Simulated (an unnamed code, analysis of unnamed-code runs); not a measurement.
## Charge state 0 of V_Cl in AlClO (Pmmn)

Aim: the structure, spin and electronic states of V_Cl in AlClO (Pmmn) with charge 0. The model is a cell of 48 host atoms with 1 Cl taken out.

Main program and level: unnamed code; plane-wave PAW DFT, PBEsol; relaxation and single points of a defect supercell.

### Step 1. Set-up

The cell holds 47 atoms: 16 Al, 15 Cl and 16 O. Cell: a = 9.610 Å, b = 9.610 Å, c = 8.287 Å, α = 90.0°, β = 90.0°, γ = 81.6°. It derives from AlClO (space group Pmmn). Nearest the centre at fractional (0.500, 0.500, 0.698): Al14 at 2.30 Å, Al25 at 2.30 Å, O46 at 2.89 Å, Cl18 at 3.14 Å, Cl30 at 3.14 Å, O33 at 3.20 Å, O44 at 3.20 Å, O22 at 3.20 Å.

Structure file:

```xyz
47
Lattice="6.2777 7.2757 0.0000 -6.2777 7.2757 0.0000 0.0000 0.0000 8.2875" Properties=species:S:1:pos:R:3 pbc="T T T"
Al   -1.5694    3.6379    7.4646
Al    1.5694    3.6379    7.4646
Al    0.0000    1.8189    0.8229
Al    0.0000    5.4568    0.8229
Cl    0.0000    0.0000    5.7877
Cl    0.0000    3.6379    5.7877
Cl   -1.5694    1.8189    2.4998
Cl    1.5694    1.8189    2.4998
O    -1.5694    1.8189    7.8999
O     1.5694    1.8189    7.8999
O     0.0000    0.0000    0.3876
O     0.0000    3.6379    0.3876
Al   -4.7083    7.2757    7.4646
Al   -1.5694    7.2757    7.4646
Al   -3.1389    5.4568    0.8229
Al   -3.1389    9.0947    0.8229
Cl   -3.1389    3.6379    5.7877
Cl   -3.1389    7.2757    5.7877
Cl   -4.7083    5.4568    2.4998
Cl   -1.5694    5.4568    2.4998
O    -4.7083    5.4568    7.8999
O    -1.5694    5.4568    7.8999
O    -3.1389    3.6379    0.3876
O    -3.1389    7.2757    0.3876
Al    1.5694    7.2757    7.4646
Al    4.7083    7.2757    7.4646
Al    3.1389    5.4568    0.8229
Al    3.1389    9.0947    0.8229
Cl    3.1389    3.6379    5.7877
Cl    3.1389    7.2757    5.7877
Cl    1.5694    5.4568    2.4998
Cl    4.7083    5.4568    2.4998
O     1.5694    5.4568    7.8999
O     4.7083    5.4568    7.8999
O     3.1389    3.6379    0.3876
O     3.1389    7.2757    0.3876
Al   -1.5694   10.9136    7.4646
Al    1.5694   10.9136    7.4646
Al    0.0000    9.0947    0.8229
Al    0.0000   12.7325    0.8229
Cl    0.0000   10.9136    5.7877
Cl   -1.5694    9.0947    2.4998
Cl    1.5694    9.0947    2.4998
O    -1.5694    9.0947    7.8999
O     1.5694    9.0947    7.8999
O     0.0000    7.2757    0.3876
O     0.0000   10.9136    0.3876
```

Known beforehand: the electronic dielectric constant, (3.43, 2.94, 3.12), and the static one, (9.45, 5.08, 4.65), computed on the host (DFPT, PBEsol, on the LDA cell), and a cell off the functional's own equilibrium shifts the ionic part.

The cell's shortest repeat is 8.3 Å.

Spin is on, and the cell's moment is fixed at 1 μB.

### Step 2. Relaxation, PBEsol

Random displacements of about 0.08 Å break the site symmetry at the start, so that the relaxation can reach a distorted minimum if there is one. Forces are taken at the zone centre alone. The electron count is odd, so at least one spin is unpaired; this run locks the moment at 1 μB.

q0_M1.relax_smeared/input.yaml

```yaml
crystal:
  lattice:
    - [3.13885122, 3.63786706, 0.0]
    - [-3.13885122, 3.63786706, 0.0]
    - [0.0, 0.0, 8.28747699]
  atoms:
    - { symbol: Al, position: [0.25, 0.75, 0.90070797] }
    - { symbol: Al, position: [0.75, 0.25, 0.90070797] }
    - { symbol: Al, position: [0.25, 0.25, 0.09929203] }
    - { symbol: Al, position: [0.75, 0.75, 0.09929203] }
    - { symbol: Cl, position: [0.0, 0.0, 0.69836152] }
    - { symbol: Cl, position: [0.5, 0.5, 0.69836152] }
    - { symbol: Cl, position: [0.0, 0.5, 0.30163848] }
    - { symbol: Cl, position: [0.5, 0.0, 0.30163848] }
    - { symbol: O, position: [0.0, 0.5, 0.95323127] }
    - { symbol: O, position: [0.5, 0.0, 0.95323127] }
    - { symbol: O, position: [0.0, 0.0, 0.04676873] }
    - { symbol: O, position: [0.5, 0.5, 0.04676873] }
  supercell: [2, 2, 1]
  defects: [{ vacancy: 40 }]
basis:
  ecutwfc: 420
  xc_grid: 2
hamiltonian:
  xc: pbesol
kpoints:
  mp_grid: { grid: [1, 1, 1] }
magnetization:
  spin_polarized: true
  initial_magnetization: 1
  spin_locking: { lock_magnetization: hard }
scf:
  occupations: { method: fermi_dirac, width: 0.01 }
  max_iter: 80
output:
  forces: true
  charged_corrections: { epsilon: [3.43, 2.94, 3.12], static_epsilon: [9.45, 5.08, 4.65] }
relax:
  f_tol: 0.01
  max_steps: 80
  random_displacement: { amplitude: 0.08, seed: 7 }
checkpoint:
  write: "../q0_M1.relax_smeared.run"
  compress: false
  write_wavefunctions: true
  write_every: 100000
```

Run with:

```bash
$ dft run input.yaml --threads 4 --pin off --max-ram 7536MiB --backend cpu --events-out ev --progress --plain --runs-dir out
```

Numbers of over 12 decimals in the logs are rounded to 6 here.

Output:

```text
[... repeated set-up lines and file paths are left out, and long positions are rounded to six places ...]
Engine: dft, x86_64-unknown-linux-gnu
Pseudopotentials: kind: paw
Pseudopotential: Al, paw, valence charge 3, recommended cutoff 420 eV (normal), Al.paw
Pseudopotential: Cl, paw, valence charge 7, recommended cutoff 420 eV (normal), Cl.paw
Pseudopotential: O, paw, valence charge 6, recommended cutoff 420 eV (normal), O.paw
Functional definition: PBEsol
  exchange = pbesol_x
  correlation = pbesol_c
Crystal: 47 atoms, lattice volume = 757.059 Å³
Basis set: ecut = 420 eV, 14763 PW (Γ), exchange–correlation on 144×144×120 points (8 copies of the dense FFT grid, shifted against one another)
Bands: 172, of which v1, the nominal top of the filled ones, is band 125 counted from 1 (124 counted from 0)
Symmetry: 1 space group operations
k-points: 1
Non-local potential: Al, projectors of the file, l = 0: 2, l = 1: 2, l = 2: 1
Non-local potential: Cl, projectors of the file, l = 0: 2, l = 1: 2, l = 2: 2
Non-local potential: O, projectors of the file, l = 0: 2, l = 1: 2, l = 2: 1
PAW form: soft (Blöchl's): semilocal exchange-correlation on the pseudo side does not see the compensation charge
PAW frozen core: Al, regenerated for the run's functional, and the local potential with it (the file was generated under x = pbe(κ = 0.804, μ = 0.219515), c = pbe(β = 0.066725))
PAW frozen core: Cl, regenerated for the run's functional, and the local potential with it (the file was generated under x = pbe(κ = 0.804, μ = 0.219515), c = pbe(β = 0.066725))
PAW frozen core: O, regenerated for the run's functional, and the local potential with it (the file was generated under x = pbe(κ = 0.804, μ = 0.219515), c = pbe(β = 0.066725))
PAW one-centre angular grid: Al, 110 points (default); XC on 64 Gauss nodes
PAW one-centre angular grid: Cl, 110 points (default); XC on 64 Gauss nodes
PAW one-centre angular grid: O, 110 points (default); XC on 64 Gauss nodes
Initial density: superposition of atomic densities (chi_scale 0.1, normalization cell, long waves kept (reshape's long-wave potential 0.19 eV rms))
Starting moments: Σ|m| = 1 μB on 47 of 47 sites
Initial wavefunctions: pseudopotential atomic-orbital guess
Functional: x = pbesol(κ = 0.804, μ = 0.123457), c = pbesol(β = 0.046)
SCF iter   1: F=—  HF=-33362.063915 eV  |F-HF|=—  |Δ(HF+E_count)|=         —  Δρ=3.81e-2 (↑3.72e-2 ↓3.81e-2)  dr2=5.58e1  dr2_m=7.51e-2  M=1.000 μB ∫|m|=1.006 μB  β_m=0.30  ethr=3.10e-3  ⟨swp⟩=7.0  Hψ=1664  notcnv=0  defer=42
preconditioner: auto → Resta (q_TF=auto, 2.267 Å⁻¹)  ε∞=3.2  [insulator: Δε(μ)=1.756 eV  Ē_g=13.307 eV  σ=0.010 eV  W_gap=1.00  n_scr=148 (ndim 8)  ℏωp=19.9 eV  f_vac=0.096  D(μ)=0.00/eV (n_scr^D=0)  ε∞_Penn≈3.2]
spin=Collinear: Resta preconditioning applied to the charge; magnetization (m = ρ↑ − ρ↓) channel mixes plain (no charge-response kernel on spin).
SCF iter   2: F=—  HF=-33350.236916 eV  |F-HF|=—  |Δ(HF+E_count)|=    1.18e1  Δρ=1.75e-2 (↑1.69e-2 ↓1.75e-2)  dr2=1.27e1  dr2_m=4.29e-2  M=1.000 μB ∫|m|=1.010 μB  β_m=0.41  ethr=3.10e-3  ⟨swp⟩=3.0  Hψ=662  notcnv=0  defer=84
SCF iter   3: F=—  HF=-33347.063517 eV  |F-HF|=—  |Δ(HF+E_count)|=    3.17e0  Δρ=8.29e-3 (↑8.25e-3 ↓8.29e-3)  dr2=1.43e0  dr2_m=9.47e-3  M=1.000 μB ∫|m|=1.021 μB  β_m=0.62  ethr=3.10e-3  ⟨swp⟩=3.0  Hψ=590  notcnv=0  defer=84
SCF iter   4: F=—  HF=-33346.757095 eV  |F-HF|=—  |Δ(HF+E_count)|=   3.06e-1  Δρ=1.47e-3 (↑1.47e-3 ↓1.42e-3)  dr2=4.29e-2  dr2_m=1.56e-4  M=1.000 μB ∫|m|=1.034 μB  β_m=0.69  ethr=5.73e-4  ⟨swp⟩=3.0  Hψ=469  notcnv=0  defer=84
SCF iter   5: F=—  HF=-33346.767580 eV  |F-HF|=—  |Δ(HF+E_count)|=   1.05e-2  Δρ=3.94e-4 (↑3.86e-4 ↓3.94e-4)  dr2=3.84e-3  dr2_m=1.80e-5  M=1.000 μB ∫|m|=1.035 μB  β_m=0.75  ethr=1.72e-5  ⟨swp⟩=3.0  Hψ=648  notcnv=0  defer=84
SCF iter   6: F=—  HF=-33346.772027 eV  |F-HF|=—  |Δ(HF+E_count)|=   4.45e-3  Δρ=2.25e-4 (↑2.25e-4 ↓2.24e-4)  dr2=1.21e-3  dr2_m=4.07e-6  M=1.000 μB ∫|m|=1.035 μB  β_m=0.73  ethr=1.54e-6  ⟨swp⟩=3.0  Hψ=525  notcnv=0  defer=84
SCF iter   7: F=—  HF=-33346.773499 eV  |F-HF|=—  |Δ(HF+E_count)|=   1.47e-3  Δρ=7.35e-5 (↑7.35e-5 ↓7.18e-5)  dr2=1.65e-4  dr2_m=4.08e-7  M=1.000 μB ∫|m|=1.034 μB  β_m=0.73  ethr=4.86e-7  ⟨swp⟩=2.5  Hψ=518  notcnv=0  defer=84
SCF iter   8: F=—  HF=-33346.773579 eV  |F-HF|=—  |Δ(HF+E_count)|=   8.03e-5  Δρ=1.77e-5 (↑1.77e-5 ↓1.74e-5)  dr2=1.28e-5  dr2_m=3.87e-8  M=1.000 μB ∫|m|=1.034 μB  β_m=0.83  ethr=6.61e-8  ⟨swp⟩=3.0  Hψ=494  notcnv=0  defer=84
SCF iter   9: F=—  HF=-33346.773598 eV  |F-HF|=—  |Δ(HF+E_count)|=   1.94e-5  Δρ=1.43e-5 (↑1.43e-5 ↓1.42e-5)  dr2=4.75e-6  dr2_m=5.98e-9  M=1.000 μB ∫|m|=1.034 μB  β_m=0.70  ethr=1.00e-9  ⟨swp⟩=5.0  Hψ=1135  notcnv=0
SCF iter  10: F=-33346.773598 eV  HF=-33346.773598 eV  |F-HF|=2.11e-7  |Δ(HF+E_count)|=   1.99e-7  Δρ=2.96e-6 (↑2.96e-6 ↓2.92e-6)  dr2=2.45e-7  dr2_m=3.25e-9  M=1.000 μB ∫|m|=1.034 μB  ethr=1.00e-9  ⟨swp⟩=4.0  Hψ=1014  notcnv=0
SCF 1 converged in 10 iterations: F = -33346.773598 eV  dr2 = 2.45e-7
  greatest PAW one-centre occupation: 0.911 electrons in one spin orbital (limit 2), on the Cl atom at site 29 (counted from 0), in its partial waves of l = 0
relax step   1: F+E_penalty+E_count = -33346.77359823 eV  Δ(F+E_penalty+E_count) = +0.000e0 eV  max|allowed force component| = 2.308e0 eV/Å  Δτ_max = 0.0000 Å  (10 SCF iters, dr2 threshold 2.50e-6 eV, accepted)
[... the SCF cycles and remarks between the steps are left out from here to the last step ...]
relax step   2: F+E_penalty+E_count = -33348.04598022 eV  Δ(F+E_penalty+E_count) = -1.272e0 eV  max|allowed force component| = 1.434e0 eV/Å  Δτ_max = 0.1343 Å  (6 SCF iters, dr2 threshold 1.00e-4 eV, accepted)
relax step   3: F+E_penalty+E_count = -33348.69580856 eV  Δ(F+E_penalty+E_count) = -6.498e-1 eV  max|allowed force component| = 2.007e-1 eV/Å  Δτ_max = 0.0878 Å  (6 SCF iters, dr2 threshold 1.00e-4 eV, accepted)
relax step   4: F+E_penalty+E_count = -33348.72661613 eV  Δ(F+E_penalty+E_count) = -3.081e-2 eV  max|allowed force component| = 3.072e-2 eV/Å  Δτ_max = 0.0423 Å  (7 SCF iters, dr2 threshold 2.52e-6 eV, accepted)
relax step   5: F+E_penalty+E_count = -33348.72723161 eV  Δ(F+E_penalty+E_count) = -6.155e-4 eV  max|allowed force component| = 1.168e-2 eV/Å  Δτ_max = 0.0066 Å  (6 SCF iters, accepted)
SCF iter   1: F=—  HF=-33348.726369 eV  |F-HF|=—  |Δ(HF+E_count)|=         —  Δρ=2.28e-5 (↑2.24e-5 ↓2.28e-5)  dr2=1.60e-5  dr2_m=1.67e-7  M=1.000 μB ∫|m|=1.034 μB  β_m=0.30  ethr=7.80e-8  ⟨swp⟩=4.0  Hψ=819  notcnv=0  defer=85
SCF iter   2: F=—  HF=-33348.727267 eV  |F-HF|=—  |Δ(HF+E_count)|=   8.98e-4  Δρ=1.61e-5 (↑1.60e-5 ↓1.61e-5)  dr2=8.26e-6  dr2_m=1.01e-7  M=1.000 μB ∫|m|=1.034 μB  β_m=0.65  ethr=6.41e-9  ⟨swp⟩=1.5  Hψ=397  notcnv=0  defer=85
SCF iter   3: F=—  HF=-33348.727265 eV  |F-HF|=—  |Δ(HF+E_count)|=   2.34e-6  Δρ=3.37e-6 (↑3.33e-6 ↓3.37e-6)  dr2=3.87e-7  dr2_m=2.16e-9  M=1.000 μB ∫|m|=1.034 μB  β_m=0.66  ethr=3.32e-9  ⟨swp⟩=2.0  Hψ=467  notcnv=0  defer=85
SCF iter   4: F=-33348.727265 eV  HF=-33348.727265 eV  |F-HF|=4.17e-8  |Δ(HF+E_count)|=   7.54e-8  Δρ=1.61e-6 (↑1.61e-6 ↓1.58e-6)  dr2=8.79e-8  dr2_m=2.03e-10  M=1.000 μB ∫|m|=1.034 μB  ethr=4.02e-11  ⟨swp⟩=4.0  Hψ=1033  notcnv=0
SCF 6 converged in 4 iterations: F = -33348.727265 eV  dr2 = 8.79e-8
relax step   6: F+E_penalty+E_count = -33348.72726493 eV  Δ(F+E_penalty+E_count) = -3.331e-5 eV  max|allowed force component| = 2.214e-3 eV/Å  Δτ_max = 0.0017 Å  (4 SCF iters, accepted)
NSCF: frozen V_eff on 1 k-points
the band table was solved once a step of the walk had ended and its energy, with any forces and stress, was formed, with the checks that follow a solve (1917 applications of the Hamiltonian). They found nothing against the state; [...]
SCF converged after 4 iterations
Magnetization: 1.0000 μB (125.0000 up, 124.0000 down)
Absolute magnetization: 1.0377 μB (∫|ρ↑−ρ↓|, with the PAW one-centre terms)
Spin contamination: 0.0018 ħ² per cell (⟨S²⟩ above its minimum at these occupations)
Per-site moments (μB) at R_I (Å): [(0.000324681, 0.771447), (0.000324669, 0.771440), (9.578348909605848e-5, 0.765880), [... 44 left out ...]
Free energy (F): -33348.727265 eV
Harris-Foulkes:  -33348.727265 eV  (|F-HF|=4.17e-8)
Internal energy: -33348.727265 eV  (E = F + TS)
E sigma→0 (E₀):  -33348.727265 eV
Fermi energy:    6.562735 (↑ 7.298333, ↓ 5.023805) eV
--- Per-component energies (eV) ---
  E_band       = -742.562663
  E_kinetic    = 5686.729177
  E_local      = -16302.836826  (includes V_loc(G=0)·N_el)
  E_nonlocal   = 1351.100305
  E_hartree    = 6470.828180
  E_xc         = -3415.459411
  E_vxc        = -3823.709874  (∫ρ·V_xc dr)
  E_paw        = -19345.917948  (= ΣΔE_a)
  E_vpaw       = -595.537066  (= ΣTr[D̂ρ^β])
  E_aug_tail   = 0.041205  (compensation charges beyond the density's cutoff)
  E_ewald      = -7795.259260
  E_core_change = 2.047313  (= ΣΔE_core)
  E_smearing   = -0.000000  (= −TS)
  E_closure    = -0.000000  (closes the sum)
  Σ components = -33348.727265   (vs F -33348.727265, Δ=0.00e0)
--- Forces (eV/Å), atoms counted from 1 ---
  atom   1  Al     0.00030652    -0.00016142     0.00008864
  atom   2  Al     0.00008939    -0.00017883     0.00003361
  [... 3 atoms left out ...]
  atom   6  Cl     0.00028956     0.00029973     0.00012677
  [... 7 atoms left out ...]
  atom  14  Al    -0.00111504    -0.00010297     0.00154355
  [... 3 atoms left out ...]
  atom  18  Cl     0.00102988     0.00002310    -0.00013417
  [... 3 atoms left out ...]
  atom  22  O      0.00024685     0.00065132    -0.00016544
  [... 2 atoms left out ...]
  atom  25  Al     0.00138152    -0.00001691     0.00210980
  [... 4 atoms left out ...]
  atom  30  Cl    -0.00130931     0.00000601     0.00015382
  [... 2 atoms left out ...]
  atom  33  O     -0.00008215     0.00079612    -0.00044342
  [... 10 atoms left out ...]
  atom  44  O      0.00033451    -0.00047396     0.00001272
  atom  45  O      0.00000448    -0.00078106    -0.00049352
  atom  46  O      0.00011125     0.00004587    -0.00221287
  [... 1 atom left out ...]
  max |Σ_I F_I| component: 3.69e-5 eV/Å
--- Band table (eV) ---
  k-point 0 ↑: bands = ["-16.1708", "-15.4408", "-15.4317", "-15.4300", [... 164 left out ...] "12.9669", "12.9753", "13.1122", "13.1291"]
  k-point 0 ↓: bands = ["-16.1583", "-15.4357", "-15.4244", "-15.4046", [... 164 left out ...] "12.9775", "13.0417", "13.1646", "13.2291"]
--- Relaxed structure (6 steps of the walk, 6 accepted, 0 SCFs on fresh bases) ---
  F+E_penalty+E_count = -33348.72726493 eV   max|allowed force component| = 2.214e-3 eV/Å
  atoms:
    - { symbol: Al, position: [0.124519, 0.373531, 0.899761] }
    - { symbol: Al, position: [0.374379, 0.123671, 0.899759] }
    [... 3 atoms left out ...]
    - { symbol: Cl, position: [0.252415, 0.251571, 0.696943] }
    [... 7 atoms left out ...]
    - { symbol: Al, position: [0.379800, 0.618517, 0.903888] }
    [... 3 atoms left out ...]
    - { symbol: Cl, position: [0.259125, 0.739189, 0.695765] }
    [... 3 atoms left out ...]
    - { symbol: O, position: [0.250853, 0.496451, 0.954837] }
    [... 2 atoms left out ...]
    - { symbol: Al, position: [0.619361, 0.378957, 0.903863] }
    [... 4 atoms left out ...]
    - { symbol: Cl, position: [0.740050, 0.258267, 0.695748] }
    [... 2 atoms left out ...]
    - { symbol: O, position: [0.497302, 0.250004, 0.954835] }
    [... 10 atoms left out ...]
    - { symbol: O, position: [0.501865, 0.747464, 0.954835] }
    - { symbol: O, position: [0.748313, 0.501017, 0.954837] }
    - { symbol: O, position: [0.499582, 0.498734, 0.057174] }
    [... 1 atom left out ...]
```

Wall time 15 s (4 threads of Intel Xeon 6975P-C (Granite Rapids), shared host); peak memory 1.2 GiB; 57 s of CPU time.

Step by step:

| step | energy less that of the first step (eV) | largest force component (eV/Å) |
| --- | --- | --- |
| 1 | 0.0000 | 2.3080 |
| 2 | -1.2724 | 1.4344 |
| 3 | -1.9222 | 0.2007 |
| 4 | -1.9530 | 0.0307 |
| 5 | -1.9536 | 0.0117 |
| 6 | -1.9537 | 0.0022 |

The atoms that moved most (Å, from the sites as typed, ahead of the random displacement, the mean shift of all atoms taken out):

| atom | dx | dy | dz | length |
| --- | --- | --- | --- | --- |
| Cl18 | 0.120 | 0.000 | -0.015 | 0.121 |
| Cl30 | -0.120 | 0.000 | -0.016 | 0.121 |
| O46 | 0.000 | 0.000 | 0.092 | 0.092 |
| Al25 | -0.066 | 0.000 | 0.032 | 0.073 |
| Al14 | 0.065 | 0.000 | 0.032 | 0.073 |
| Al39 | 0.000 | 0.027 | 0.034 | 0.043 |
| Al4 | 0.000 | -0.027 | 0.034 | 0.043 |
| Cl6 | 0.000 | 0.041 | -0.006 | 0.042 |

The largest force component ends at 0.0022 eV/Å, within the tolerance of 0.01 eV/Å. The energy fell by 1.95 eV, counted from the randomly displaced start.

The atoms nearest to the centre after the run:

| atom | distance (Å) |
| --- | --- |
| Al14 | 2.269 |
| Al25 | 2.276 |
| O46 | 2.974 |
| Cl18 | 3.014 |
| Cl30 | 3.025 |
| O44 | 3.192 |
| O45 | 3.197 |
| O22 | 3.206 |
| O33 | 3.211 |

(Continued in part 2 of 2.)

[Logs are printed without paths, hosts, clocks, repeated set-up lines and the standing remarks that a program may print on its own settings, such as how far it seeks lower states.]

[Hosts, paths, dates, database ids (printed as entryN), source tags and the programs' standing remarks are cut or masked in the printed files.]

[A defect's name tells the site on which it was built; relaxed atoms can leave that site.]

[For some hosts the program warned that the k-mesh of the response run may be too coarse for force constants and the static dielectric constant; such warnings are not shown here.]
